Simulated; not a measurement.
**H_Cl in Li2ZnCl4 (Fd-3m), charge +1**

Aim: the structure, spin and electronic states of H_Cl in Li2ZnCl4 (Fd-3m) with charge +1. The model is a cell of 56 host atoms with 1 Cl taken out and 1 H put in.

Main program and level: unnamed code; plane-wave PAW DFT, PBEsol; relaxation and single points of a defect supercell at fixed charge in a uniform background.

## 1. The structure

The cell holds 56 atoms: 16 Li, 8 Zn, 31 Cl and 1 H. Its edges and angles: a = 10.232 Å, b = 10.232 Å, c = 10.232 Å, α = 90.0°, β = 90.0°, γ = 90.0°. It derives from Li2ZnCl4 (space group Fd-3m). Nearest the centre at fractional (0.378, 0.622, 0.622): H26 at 0.00 Å, Zn22 at 2.28 Å, Li1 at 2.52 Å, Li6 at 2.52 Å, Li12 at 2.52 Å, Cl56 at 3.52 Å, Cl51 at 3.52 Å, Cl33 at 3.52 Å. The cell carries charge +1.

Screening for the image-charge correction: ε∞ = 3.24, ε0 = 8.04, from a response run on this crystal (DFPT, PBEsol) at that run's own cell.

The cell's shortest repeat is 10.2 Å.

Spin is on, and the cell's moment is fixed at 1 μB.

## 2. Relaxing the atoms, PBEsol

Each atom starts 0.05 Å or so off its site in a random direction: a symmetric start keeps its symmetry, and would miss off-centre moves and Jahn–Teller distortions. Forces are taken at the zone centre alone. The cell holds 1 electron fewer than the neutral one, with a uniform background that keeps it neutral on the whole. The electron count is odd, so at least one spin is unpaired; this run locks the moment at 1 μB.

Contents of qp1_M1.relax_smeared/input.yaml:

```yaml
crystal:
  lattice:
    - [10.23227833, 0.0, 0.0]
    - [0.0, 10.23227833, 0.0]
    - [0.0, 0.0, 10.23227833]
  atoms:
    - { symbol: Li, position: [0.375, 0.375, 0.625] }
    - { symbol: Li, position: [0.375, 0.875, 0.125] }
    - { symbol: Li, position: [0.875, 0.375, 0.125] }
    - { symbol: Li, position: [0.875, 0.875, 0.625] }
    - { symbol: Li, position: [0.375, 0.125, 0.875] }
    - { symbol: Li, position: [0.375, 0.625, 0.375] }
    - { symbol: Li, position: [0.875, 0.125, 0.375] }
    - { symbol: Li, position: [0.875, 0.625, 0.875] }
    - { symbol: Li, position: [0.125, 0.125, 0.625] }
    - { symbol: Li, position: [0.125, 0.625, 0.125] }
    - { symbol: Li, position: [0.625, 0.125, 0.125] }
    - { symbol: Li, position: [0.625, 0.625, 0.625] }
    - { symbol: Li, position: [0.125, 0.375, 0.875] }
    - { symbol: Li, position: [0.125, 0.875, 0.375] }
    - { symbol: Li, position: [0.625, 0.375, 0.375] }
    - { symbol: Li, position: [0.625, 0.875, 0.875] }
    - { symbol: Zn, position: [0.0, 0.0, 0.0] }
    - { symbol: Zn, position: [0.0, 0.5, 0.5] }
    - { symbol: Zn, position: [0.5, 0.0, 0.5] }
    - { symbol: Zn, position: [0.5, 0.5, 0.0] }
    - { symbol: Zn, position: [0.25, 0.25, 0.25] }
    - { symbol: Zn, position: [0.25, 0.75, 0.75] }
    - { symbol: Zn, position: [0.75, 0.25, 0.75] }
    - { symbol: Zn, position: [0.75, 0.75, 0.25] }
    - { symbol: Cl, position: [0.37837204, 0.12162796, 0.12162796] }
    - { symbol: H, position: [0.37837204, 0.62162796, 0.62162796] }
    - { symbol: Cl, position: [0.87837204, 0.12162796, 0.62162796] }
    - { symbol: Cl, position: [0.87837204, 0.62162796, 0.12162796] }
    - { symbol: Cl, position: [0.37162796, 0.37162796, 0.87162796] }
    - { symbol: Cl, position: [0.37162796, 0.87162796, 0.37162796] }
    - { symbol: Cl, position: [0.87162796, 0.37162796, 0.37162796] }
    - { symbol: Cl, position: [0.87162796, 0.87162796, 0.87162796] }
    - { symbol: Cl, position: [0.37837204, 0.37837204, 0.37837204] }
    - { symbol: Cl, position: [0.37837204, 0.87837204, 0.87837204] }
    - { symbol: Cl, position: [0.87837204, 0.37837204, 0.87837204] }
    - { symbol: Cl, position: [0.87837204, 0.87837204, 0.37837204] }
    - { symbol: Cl, position: [0.37162796, 0.12837204, 0.62837204] }
    - { symbol: Cl, position: [0.37162796, 0.62837204, 0.12837204] }
    - { symbol: Cl, position: [0.87162796, 0.12837204, 0.12837204] }
    - { symbol: Cl, position: [0.87162796, 0.62837204, 0.62837204] }
    - { symbol: Cl, position: [0.12837204, 0.37162796, 0.62837204] }
    - { symbol: Cl, position: [0.12837204, 0.87162796, 0.12837204] }
    - { symbol: Cl, position: [0.62837204, 0.37162796, 0.12837204] }
    - { symbol: Cl, position: [0.62837204, 0.87162796, 0.62837204] }
    - { symbol: Cl, position: [0.12837204, 0.12837204, 0.87162796] }
    - { symbol: Cl, position: [0.12837204, 0.62837204, 0.37162796] }
    - { symbol: Cl, position: [0.62837204, 0.12837204, 0.37162796] }
    - { symbol: Cl, position: [0.62837204, 0.62837204, 0.87162796] }
    - { symbol: Cl, position: [0.12162796, 0.37837204, 0.12162796] }
    - { symbol: Cl, position: [0.12162796, 0.87837204, 0.62162796] }
    - { symbol: Cl, position: [0.62162796, 0.37837204, 0.62162796] }
    - { symbol: Cl, position: [0.62162796, 0.87837204, 0.12162796] }
    - { symbol: Cl, position: [0.12162796, 0.12162796, 0.37837204] }
    - { symbol: Cl, position: [0.12162796, 0.62162796, 0.87837204] }
    - { symbol: Cl, position: [0.62162796, 0.12162796, 0.87837204] }
    - { symbol: Cl, position: [0.62162796, 0.62162796, 0.37837204] }
  host:
    repeats: [1, 1, 1]
    atoms:
      - { symbol: Li, position: [0.375, 0.375, 0.625] }
      - { symbol: Li, position: [0.375, 0.875, 0.125] }
      # ... 54 more atoms of the perfect host
total_charge: 1
basis:
  ecutwfc: 420
  xc_grid: 2
hamiltonian:
  xc: pbesol
  pseudopotentials: { kind: paw, paw: { folder: soft_1 }, xc_functional: pbe }
kpoints:
  mp_grid: { grid: [1, 1, 1] }
magnetization:
  spin_polarized: true
  initial_magnetization: 1
  spin_locking: { lock_magnetization: hard }
scf:
  occupations: { method: fermi_dirac, width: 0.01 }
  max_iter: 80
output:
  forces: true
  charged_corrections:
    epsilon: 3.24
    static_epsilon: 8.04
    defect_position: [0.378372, 0.621628, 0.621628]
relax:
  f_tol: 0.01
  max_steps: 80
  random_displacement: { amplitude: 0.05, seed: 9715 }
checkpoint:
  write: "../qp1_M1.relax_smeared.run"
  compress: false
  write_wavefunctions: true
  write_every: 100000
```

Run with:

```console
> dft run input.yaml --threads 4 --pin off --max-ram 7536MiB --backend cpu --events-out ev --progress --plain --runs-dir out
```

Numbers of over 12 decimals in the logs are rounded to 6 here.

Log:

```text
[... repeated set-up lines and file paths are left out, and long positions are rounded to six places ...]
Engine: dft, aarch64-unknown-linux-gnu
Pseudopotentials: kind: paw
Pseudopotential: Li, paw, valence charge 3, recommended cutoff 420 eV (normal), soft_1/Li.paw
Pseudopotential: Zn, paw, valence charge 12, recommended cutoff 420 eV (normal), soft_1/Zn.paw
Pseudopotential: Cl, paw, valence charge 7, recommended cutoff 420 eV (normal), soft_1/Cl.paw
Pseudopotential: H, paw, valence charge 1, recommended cutoff 420 eV (normal), soft_1/H.paw
Functional definition: PBEsol
  exchange = pbesol_x
  correlation = pbesol_c
Crystal: 56 atoms, lattice volume = 1071.315 Å³
Basis set: ecut = 420 eV, 20863 PW (Γ), exchange–correlation on 144×144×144 points (8 copies of the dense FFT grid, shifted against one another)
Bands: 237, of which v1, the nominal top of the filled ones, is band 181 counted from 1 (180 counted from 0)
Symmetry: 1 space group operations
k-points: 1
Non-local potential: Li, projectors of the file, l = 0: 3, l = 1: 2, l = 2: 1
Non-local potential: Zn, projectors of the file, l = 0: 2, l = 1: 2, l = 2: 3, l = 3: 1
Non-local potential: Cl, projectors of the file, l = 0: 2, l = 1: 2, l = 2: 1
Non-local potential: H, projectors of the file, l = 0: 2, l = 1: 1
PAW form: soft (Blöchl's): semilocal exchange-correlation on the pseudo side does not see the compensation charge
PAW frozen core: Zn, regenerated for the run's functional, and the local potential with it (the file was generated under x = pbe(κ = 0.804, μ = 0.219515), c = pbe(β = 0.066725))
PAW frozen core: Cl, regenerated for the run's functional, and the local potential with it (the file was generated under x = pbe(κ = 0.804, μ = 0.219515), c = pbe(β = 0.066725))
PAW one-centre angular grid: Li, 110 points (default); XC on 64 Gauss nodes
PAW one-centre angular grid: Zn, 590 points (default); XC on 64 Gauss nodes
PAW one-centre angular grid: Cl, 110 points (default); XC on 64 Gauss nodes
PAW one-centre angular grid: H, 110 points (default); XC on 64 Gauss nodes
Initial density: superposition of atomic densities (chi_scale 0.1, normalization cell, long waves kept (reshape's long-wave potential 0.26 eV rms))
Starting moments: Σ|m| = 1 μB on 56 of 56 sites
Initial wavefunctions: pseudopotential atomic-orbital guess
Functional: x = pbesol(κ = 0.804, μ = 0.123457), c = pbesol(β = 0.046)
SCF iter   1: F=—  HF=-62500.169666 eV  |F-HF|=—  |Δ(HF+E_count)|=         —  Δρ=4.58e-2 (↑4.40e-2 ↓4.58e-2)  dr2=5.71e1  dr2_m=3.80e-2  M=1.000 μB ∫|m|=1.012 μB  β_m=0.30  ethr=3.10e-3  ⟨swp⟩=7.0  Hψ=2266  notcnv=0  defer=88
preconditioner: auto → Kerker (q_TF=auto, 2.276 Å⁻¹)  [metal: Δε(μ)=0.009 eV  Ē_g=13.614 eV  σ=0.010 eV  W_gap=0.22  n_scr=202 (ndim 8)  ℏωp=20.6 eV  f_vac=0.000  D(μ)=57.27/eV (n_scr^D=514)]
spin=Collinear: Kerker preconditioning applied to the charge; magnetization (m = ρ↑ − ρ↓) channel mixes plain (no charge-response kernel on spin).
SCF iter   2: F=—  HF=-62486.348118 eV  |F-HF|=—  |Δ(HF+E_count)|=    1.38e1  Δρ=2.40e-2 (↑2.28e-2 ↓2.40e-2)  dr2=2.00e1  dr2_m=1.01e-2  M=1.000 μB ∫|m|=1.013 μB  β_m=0.44  ethr=3.10e-3  ⟨swp⟩=3.0  Hψ=846  notcnv=0  defer=96
SCF iter   3: F=—  HF=-62480.126512 eV  |F-HF|=—  |Δ(HF+E_count)|=    6.22e0  Δρ=6.09e-3 (↑5.73e-3 ↓6.09e-3)  dr2=2.96e0  dr2_m=2.30e-3  M=1.000 μB ∫|m|=1.026 μB  β_m=0.56  ethr=3.10e-3  ⟨swp⟩=3.0  Hψ=678  notcnv=0  defer=96
SCF iter   4: F=—  HF=-62479.992581 eV  |F-HF|=—  |Δ(HF+E_count)|=   1.34e-1  Δρ=9.11e-3 (↑3.23e-3 ↓9.11e-3)  dr2=1.85e0  dr2_m=1.96e-1  M=1.000 μB ∫|m|=1.081 μB  β_m=0.78  ethr=8.20e-4  ⟨swp⟩=3.0  Hψ=842  notcnv=0  defer=96
SCF iter   5: F=—  HF=-62480.086927 eV  |F-HF|=—  |Δ(HF+E_count)|=   9.43e-2  Δρ=4.95e-3 (↑2.71e-3 ↓4.95e-3)  dr2=7.54e-1  dr2_m=5.85e-2  M=1.000 μB ∫|m|=1.053 μB  β_m=0.89  ethr=5.12e-4  ⟨swp⟩=2.5  Hψ=599  notcnv=0  defer=96
SCF iter   6: F=—  HF=-62480.124314 eV  |F-HF|=—  |Δ(HF+E_count)|=   3.74e-2  Δρ=1.66e-3 (↑8.98e-4 ↓1.66e-3)  dr2=2.28e-1  dr2_m=4.79e-3  M=1.000 μB ∫|m|=1.046 μB  β_m=0.94  ethr=2.09e-4  ⟨swp⟩=3.0  Hψ=672  notcnv=0  defer=96
SCF iter   7: F=—  HF=-62480.150036 eV  |F-HF|=—  |Δ(HF+E_count)|=   2.57e-2  Δρ=6.17e-3 (↑1.43e-3 ↓6.17e-3)  dr2=1.30e0  dr2_m=8.77e-2  M=1.000 μB ∫|m|=1.144 μB  β_m=0.74  ethr=6.30e-5  ⟨swp⟩=3.5  Hψ=765  notcnv=0  defer=96  recentre
SCF iter   8: F=—  HF=-62480.112458 eV  |F-HF|=—  |Δ(HF+E_count)|=   3.76e-2  Δρ=4.30e-4 (↑2.59e-4 ↓4.30e-4)  dr2=7.46e-3  dr2_m=3.77e-4  M=1.000 μB ∫|m|=1.043 μB  β_m=0.73  ethr=6.30e-5  ⟨swp⟩=3.0  Hψ=846  notcnv=0  defer=96
SCF iter   9: F=—  HF=-62480.114136 eV  |F-HF|=—  |Δ(HF+E_count)|=   1.68e-3  Δρ=1.13e-3 (↑1.51e-4 ↓1.13e-3)  dr2=4.75e-2  dr2_m=3.40e-3  M=1.000 μB ∫|m|=1.049 μB  β_m=0.73  ethr=2.07e-6  ⟨swp⟩=2.5  Hψ=831  notcnv=0  defer=96
SCF iter  10: F=—  HF=-62480.114500 eV  |F-HF|=—  |Δ(HF+E_count)|=   3.65e-4  Δρ=8.54e-4 (↑9.47e-5 ↓8.54e-4)  dr2=2.51e-2  dr2_m=1.81e-3  M=1.000 μB ∫|m|=1.039 μB  β_m=0.60  ethr=2.07e-6  ⟨swp⟩=3.0  Hψ=673  notcnv=0  defer=96
SCF iter  11: F=—  HF=-62480.114218 eV  |F-HF|=—  |Δ(HF+E_count)|=   2.82e-4  Δρ=5.29e-4 (↑4.21e-5 ↓5.29e-4)  dr2=9.76e-3  dr2_m=6.79e-4  M=1.000 μB ∫|m|=1.039 μB  β_m=0.80  ethr=2.07e-6  ⟨swp⟩=1.5  Hψ=414  notcnv=0  defer=96
SCF iter  12: F=—  HF=-62480.114143 eV  |F-HF|=—  |Δ(HF+E_count)|=   7.52e-5  Δρ=1.61e-4 (↑2.33e-5 ↓1.61e-4)  dr2=9.30e-4  dr2_m=6.10e-5  M=1.000 μB ∫|m|=1.040 μB  β_m=0.70  ethr=2.07e-6  ⟨swp⟩=1.5  Hψ=379  notcnv=0  defer=96
SCF iter  13: F=—  HF=-62480.115033 eV  |F-HF|=—  |Δ(HF+E_count)|=   8.90e-4  Δρ=6.09e-5 (↑6.20e-6 ↓6.09e-5)  dr2=1.45e-4  dr2_m=9.14e-6  M=1.000 μB ∫|m|=1.040 μB  β_m=0.66  ethr=2.58e-7  ⟨swp⟩=1.5  Hψ=379  notcnv=0  defer=96
SCF iter  14: F=—  HF=-62480.115031 eV  |F-HF|=—  |Δ(HF+E_count)|=   1.44e-6  Δρ=1.12e-5 (↑2.86e-6 ↓1.12e-5)  dr2=5.98e-6  dr2_m=2.89e-7  M=1.000 μB ∫|m|=1.040 μB  β_m=0.67  ethr=4.01e-8  ⟨swp⟩=1.5  Hψ=379  notcnv=0  defer=96
SCF iter  15: F=—  HF=-62480.115031 eV  |F-HF|=—  |Δ(HF+E_count)|=   1.13e-7  Δρ=4.25e-6 (↑2.98e-6 ↓4.25e-6)  dr2=4.41e-7  dr2_m=3.05e-8  M=1.000 μB ∫|m|=1.040 μB  β_m=0.59  ethr=6.93e-10  ⟨swp⟩=4.0  Hψ=1205  notcnv=0
SCF iter  16: F=—  HF=-62480.115031 eV  |F-HF|=—  |Δ(HF+E_count)|=   3.48e-8  Δρ=4.65e-6 (↑9.52e-7 ↓4.65e-6)  dr2=7.93e-7  dr2_m=5.60e-8  M=1.000 μB ∫|m|=1.040 μB  β_m=0.66  ethr=1.22e-10  ⟨swp⟩=3.0  Hψ=981  notcnv=0
SCF iter  17: F=-62480.115031 eV  HF=-62480.115031 eV  |F-HF|=7.28e-9  |Δ(HF+E_count)|=   6.52e-9  Δρ=6.42e-7 (↑2.96e-7 ↓6.42e-7)  dr2=2.08e-8  dr2_m=9.34e-10  M=1.000 μB ∫|m|=1.040 μB  ethr=1.22e-10  ⟨swp⟩=2.0  Hψ=844  notcnv=0
[...]
relax step   4: F+E_penalty+E_count = -62481.07638219 eV  Δ(F+E_penalty+E_count) = -1.501e-1 eV  max|allowed force component| = 2.565e-1 eV/Å  Δτ_max = 0.1950 Å  (8 SCF iters, dr2 threshold 1.00e-4 eV, accepted)
relax step   5: F+E_penalty+E_count = -62481.20122949 eV  Δ(F+E_penalty+E_count) = -1.248e-1 eV  max|allowed force component| = 2.414e-1 eV/Å  Δτ_max = 0.2000 Å  (8 SCF iters, dr2 threshold 1.79e-5 eV, accepted)
relax step   6: F+E_penalty+E_count = -62481.29085438 eV  Δ(F+E_penalty+E_count) = -8.962e-2 eV  max|allowed force component| = 1.177e-1 eV/Å  Δτ_max = 0.1961 Å  (7 SCF iters, dr2 threshold 1.58e-5 eV, accepted)
relax step   7: F+E_penalty+E_count = -62481.31917067 eV  Δ(F+E_penalty+E_count) = -2.832e-2 eV  max|allowed force component| = 3.971e-2 eV/Å  Δτ_max = 0.1935 Å  (7 SCF iters, dr2 threshold 3.29e-6 eV, accepted)
relax step   8: F+E_penalty+E_count = -62481.32186149 eV  Δ(F+E_penalty+E_count) = -2.691e-3 eV  max|allowed force component| = 2.317e-2 eV/Å  Δτ_max = 0.0214 Å  (7 SCF iters, dr2 threshold 1.80e-7 eV, accepted)
relax step   9: F+E_penalty+E_count = -62481.32271650 eV  Δ(F+E_penalty+E_count) = -8.550e-4 eV  max|allowed force component| = 1.260e-2 eV/Å  Δτ_max = 0.0115 Å  (8 SCF iters, accepted)
SCF iter   1: F=—  HF=-62481.320964 eV  |F-HF|=—  |Δ(HF+E_count)|=         —  Δρ=2.49e-4 (↑2.49e-4 ↓2.10e-4)  dr2=5.98e-4  dr2_m=3.24e-4  M=1.000 μB ∫|m|=1.049 μB  β_m=0.30  ethr=2.85e-6  ⟨swp⟩=6.0  Hψ=1303  notcnv=0  defer=96
SCF iter   2: F=—  HF=-62481.321470 eV  |F-HF|=—  |Δ(HF+E_count)|=   5.07e-4  Δρ=1.82e-4 (↑1.82e-4 ↓1.50e-4)  dr2=2.88e-4  dr2_m=1.75e-4  M=1.000 μB ∫|m|=1.049 μB  β_m=0.65  ethr=1.66e-7  ⟨swp⟩=2.0  Hψ=800  notcnv=0  defer=96
SCF iter   3: F=—  HF=-62481.322086 eV  |F-HF|=—  |Δ(HF+E_count)|=   6.16e-4  Δρ=2.74e-5 (↑2.65e-5 ↓2.74e-5)  dr2=1.74e-5  dr2_m=1.07e-6  M=1.000 μB ∫|m|=1.049 μB  β_m=0.58  ethr=7.96e-8  ⟨swp⟩=3.5  Hψ=825  notcnv=0  defer=96
SCF iter   4: F=—  HF=-62481.322973 eV  |F-HF|=—  |Δ(HF+E_count)|=   8.87e-4  Δρ=1.14e-5 (↑1.14e-5 ↓1.00e-5)  dr2=3.52e-6  dr2_m=3.13e-7  M=1.000 μB ∫|m|=1.049 μB  β_m=0.69  ethr=4.82e-9  ⟨swp⟩=2.0  Hψ=672  notcnv=0  defer=96
SCF iter   5: F=—  HF=-62481.322974 eV  |F-HF|=—  |Δ(HF+E_count)|=   6.54e-7  Δρ=3.75e-6 (↑3.75e-6 ↓3.40e-6)  dr2=5.64e-7  dr2_m=3.30e-8  M=1.000 μB ∫|m|=1.049 μB  β_m=0.63  ethr=9.75e-10  ⟨swp⟩=3.0  Hψ=707  notcnv=0  defer=96
SCF iter   6: F=—  HF=-62481.322974 eV  |F-HF|=—  |Δ(HF+E_count)|=   1.74e-8  Δρ=1.43e-6 (↑1.43e-6 ↓1.42e-6)  dr2=1.23e-7  dr2_m=1.60e-9  M=1.000 μB ∫|m|=1.049 μB  β_m=0.81  ethr=2.77e-11  ⟨swp⟩=4.0  Hψ=1439  notcnv=0
SCF iter   7: F=-62481.322974 eV  HF=-62481.322974 eV  |F-HF|=3.55e-8  |Δ(HF+E_count)|=   1.18e-8  Δρ=1.04e-6 (↑1.03e-6 ↓1.04e-6)  dr2=2.94e-8  dr2_m=2.05e-10  M=1.000 μB ∫|m|=1.049 μB  ethr=2.77e-11  ⟨swp⟩=4.0  Hψ=1355  notcnv=0
SCF 10 converged in 7 iterations: F = -62481.322974 eV  dr2 = 2.94e-8
relax step  10: F+E_penalty+E_count = -62481.32297401 eV  Δ(F+E_penalty+E_count) = -2.575e-4 eV  max|allowed force component| = 3.231e-3 eV/Å  Δτ_max = 0.0176 Å  (7 SCF iters, accepted)
NSCF: frozen V_eff on 1 k-points
the band table was solved once a step of the walk had ended and its energy, with any forces and stress, was formed, with the checks that follow a solve (2481 applications of the Hamiltonian). They found nothing against the state; [...]
SCF converged after 7 iterations
Stability checked in part: among states of this total moment the steps that led to this state did not find it unstable. No probe was made; neither looks for a lower state of another moment (fixed_total_moment; see scf.lower_state_search)
Magnetization: 1.0000 μB (181.0000 up, 180.0000 down)
Absolute magnetization: 1.0516 μB (∫|ρ↑−ρ↓|, with the PAW one-centre terms)
Spin contamination: 0.0030 ħ² per cell (⟨S²⟩ above its minimum at these occupations)
Per-site moments (μB) at R_I (Å): [(3.51906853744627e-5, 0.962677), (0.000795234, 1.028381), (4.6409350793034224e-5, 1.034167), [... 53 left out ...]
Free energy (F): -62481.322974 eV
Harris-Foulkes:  -62481.322974 eV  (|F-HF|=3.55e-8)
Internal energy: -62481.322974 eV  (E = F + TS)
E sigma→0 (E₀):  -62481.322974 eV
Fermi energy:    2.506075 (↑ 4.131353, ↓ 2.502477) eV
--- Per-component energies (eV) ---
  E_band       = -2154.739174
  E_kinetic    = 6178.974028
  E_local      = -28537.942718  (includes V_loc(G=0)·N_el)
  E_nonlocal   = 7258.181785
  E_hartree    = 10440.188640
  E_xc         = -4062.201695
  E_vxc        = -4193.198447  (∫ρ·V_xc dr)
  E_paw        = -35147.386945  (= ΣΔE_a)
  E_vpaw       = -3741.140982  (= ΣTr[D̂ρ^β])
  E_aug_tail   = 0.004678  (compensation charges beyond the density's cutoff)
  E_ewald      = -18619.950991
  E_core_change = 8.810245  (= ΣΔE_core)
  E_smearing   = -0.000000  (= −TS)
  E_closure    = -0.000000  (closes the sum)
  E_deformation_potential = 10.584809  (in the stress; not in F)
  Σ components = -62481.322974   (vs F -62481.322974, Δ=0.00e0)
--- Forces (eV/Å), atoms counted from 1 ---
  atom   1  Li    -0.00014656     0.00059562     0.00019646
  atom   2  Li    -0.00021425    -0.00009416     0.00016198
  [... 3 atoms left out ...]
  atom   6  Li    -0.00015053     0.00012806     0.00094869
  [... 5 atoms left out ...]
  atom  12  Li    -0.00027042    -0.00011746    -0.00019613
  [... 9 atoms left out ...]
  atom  22  Zn    -0.00232022     0.00096371     0.00042558
  [... 3 atoms left out ...]
  atom  26  H      0.00323086    -0.00073269    -0.00137735
  [... 6 atoms left out ...]
  atom  33  Cl     0.00015465    -0.00019532     0.00013891
  [... 7 atoms left out ...]
  atom  41  Cl     0.00019673     0.00009257     0.00032432
  [... 4 atoms left out ...]
  atom  46  Cl    -0.00013100     0.00002279     0.00031265
  [... 4 atoms left out ...]
  atom  51  Cl    -0.00065235    -0.00008104    -0.00016748
  [... 4 atoms left out ...]
  atom  56  Cl    -0.00049667    -0.00033177     0.00007948
  max |Σ_I F_I| component: 1.98e-5 eV/Å
--- Charged-cell corrections in eV (Makov–Payne, q = +1.000 e, ε = 8.040) ---
  F (periodic)     = -62481.322974  (uncorrected; the corrections below are reported, never added to it)
  E_corr1          = +0.248312  (monopole, q²α_M/2εL)
  F Makov-Payne    = -62481.074662  (F + E_corr1; no measured alignment; for a localised charge, not one spread in a band: unchecked)
  no potential alignment in this run, which stands beside a crystal: run the host's input off dft write-host-input, and read the two finished runs by dft place-levels (neither reads a slab, a wire or a sheet, whose cell leaves a vacuum)
--- Band table (eV) ---
  k-point 0 ↑: bands = ["-40.8939", "-40.8937", "-40.8933", "-40.8131", [... 229 left out ...] "11.7481", "11.7655", "11.7661", "11.8662"]
  k-point 0 ↓: bands = ["-40.8939", "-40.8937", "-40.8933", "-40.8133", [... 229 left out ...] "11.7583", "11.7698", "11.7703", "11.8841"]
--- Relaxed structure (10 steps of the walk, 10 accepted, 0 SCFs on fresh bases) ---
  F+E_penalty+E_count = -62481.32297401 eV   max|allowed force component| = 3.231e-3 eV/Å
  atoms:
    - { symbol: Li, position: [0.383787, 0.342626, 0.615949] }
    - { symbol: Li, position: [0.376970, 0.878241, 0.131935] }
    [... 3 atoms left out ...]
    - { symbol: Li, position: [0.383794, 0.616504, 0.342032] }
    [... 5 atoms left out ...]
    - { symbol: Li, position: [0.657838, 0.616494, 0.615962] }
    [... 9 atoms left out ...]
    - { symbol: Zn, position: [0.221090, 0.779501, 0.778906] }
    [... 3 atoms left out ...]
    - { symbol: H, position: [0.320928, 0.685581, 0.683348] }
    [... 6 atoms left out ...]
    - { symbol: Cl, position: [0.380307, 0.379652, 0.379078] }
    [... 7 atoms left out ...]
    - { symbol: Cl, position: [0.138984, 0.375317, 0.627552] }
    [... 4 atoms left out ...]
    - { symbol: Cl, position: [0.138994, 0.628126, 0.374756] }
    [... 4 atoms left out ...]
    - { symbol: Cl, position: [0.620747, 0.379642, 0.619515] }
    [... 4 atoms left out ...]
    - { symbol: Cl, position: [0.620742, 0.620087, 0.379083] }
```

Run time: 1.8 min. Hardware: 4 threads of Arm Neoverse V2, shared host; peak memory 1.7 GiB.

Relaxation path:

| step | energy less that of the first step (eV) | largest force component (eV/Å) |
| --- | --- | --- |
| 1 | 0.0000 | 0.7688 |
| 2 | -0.4845 | 0.5408 |
| 3 | -0.8113 | 0.4924 |
| 4 | -0.9614 | 0.2565 |
| 5 | -1.0862 | 0.2414 |
| 6 | -1.1758 | 0.1177 |
| 7 | -1.2041 | 0.0397 |
| 8 | -1.2068 | 0.0232 |
| 9 | -1.2077 | 0.0126 |
| 10 | -1.2079 | 0.0032 |

The atoms that moved most (Å, from the sites as typed, ahead of the random displacement, the mean shift of all atoms taken out):

| atom | dx | dy | dz | length |
| --- | --- | --- | --- | --- |
| H26 | -0.589 | 0.651 | 0.634 | 1.083 |
| Zn22 | -0.297 | 0.298 | 0.298 | 0.516 |
| Li12 | 0.335 | -0.091 | -0.090 | 0.358 |
| Li6 | 0.089 | -0.091 | -0.335 | 0.358 |
| Li1 | 0.089 | -0.335 | -0.090 | 0.358 |
| Cl37 | -0.002 | -0.138 | 0.001 | 0.139 |
| Cl38 | -0.002 | 0.001 | -0.138 | 0.138 |
| Cl40 | 0.138 | 0.001 | 0.001 | 0.138 |

The largest force component ends at 0.0032 eV/Å, within the tolerance of 0.01 eV/Å. The energy fell by 1.21 eV, counted from the randomly displaced start.

Neighbours of H26 at the end:

| atom | distance (Å) |
| --- | --- |
| Zn22 | 1.710 |
| Cl34 | 2.939 |
| Cl50 | 2.976 |
| Cl54 | 2.990 |
| Li12 | 3.586 |
| Li6 | 3.621 |
| Li1 | 3.634 |
| Cl44 | 3.637 |
| Cl48 | 3.649 |
| Cl30 | 3.670 |
| Cl29 | 3.693 |

[end of part 1 of 2]

[Logs are printed without paths, hosts, clocks, repeated set-up lines and the standing remarks that a program may print on its own settings, such as how far it seeks lower states.]

[Hosts, paths, dates, database ids (printed as entryN), source tags and the programs' standing remarks are cut or masked in the printed files.]

[A defect's name tells the site on which it was built; relaxed atoms can leave that site.]

[For some hosts the program warned that the k-mesh of the response run may be too coarse for force constants and the static dielectric constant; such warnings are not shown here.]
